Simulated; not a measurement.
```json
{"subject": "BiSe (Fm-3m): phonons and vibrational spectra", "lattice_ang": [[-0.0, 3.0303, 3.0303], [3.0303, -0.0, 3.0303], [3.0303, 3.0303, 0.0]], "atoms": [["Bi", 1.0, 0.0, 0.0], ["Se", 0.5, 0.5, 0.5]], "method": "DFT PBEsol, scalar-relativistic, plane waves, PAW; PAW set soft_1", "program": "unnamed code", "settings_of_one_run": "cutoff 420 eV, 12×12×12 k-mesh, 4×4×4 q-mesh, Methfessel-Paxton occupations, smearing width 0.2 eV, PAW set soft 1", "cost": "2 runs, 6 min in all on 4 threads of Arm Neoverse V2, shared host (the runs of this entry)", "notes": "The program’s warnings: eigensolver not converged and vibrations at or below zero. With no gap, or one that is small against the smearing, the frequencies hang on the k mesh and the smearing, most of all near Kohn anomalies. The phonon runs are without spin polarisation, although the cell has an odd electron count. Spin-orbit coupling is left out, which can matter for the heavy elements here. The PAW files were made for PBE and serve the other functionals too. A phonon run warned that its eigensolver left some bands unconverged in a pass. These are harmonic frequencies at zero temperature: anharmonic shifts, linewidths and thermal expansion are left out.", "results": {"space_group_within_0p01_a": "Fm-3m", "volume_per_atom": "27.8 Å³", "electronic_character": "no gap on this mesh", "highest_optical_mode_at_the_zone_centre_no_lo_to_term": "107 cm⁻¹", "lowest_optical_zone_centre_mode": "107 cm⁻¹", "lowest_mode_on_the_q_mesh_acoustic_modes_at_gamma_apart": "-43.6 cm⁻¹", "highest_frequency_on_the_path_or_at_a_solved_wavevector": "134 cm⁻¹", "imaginary_modes_on_the_4x4x4_q_mesh": "yes"}}
```

[Logs are printed without paths, hosts, clocks, repeated set-up lines and the standing remarks that a program may print on its own settings, such as how far it seeks lower states.]

[Hosts, paths, dates, database ids (printed as entryN), source tags and the programs' standing remarks are cut or masked in the printed files.]
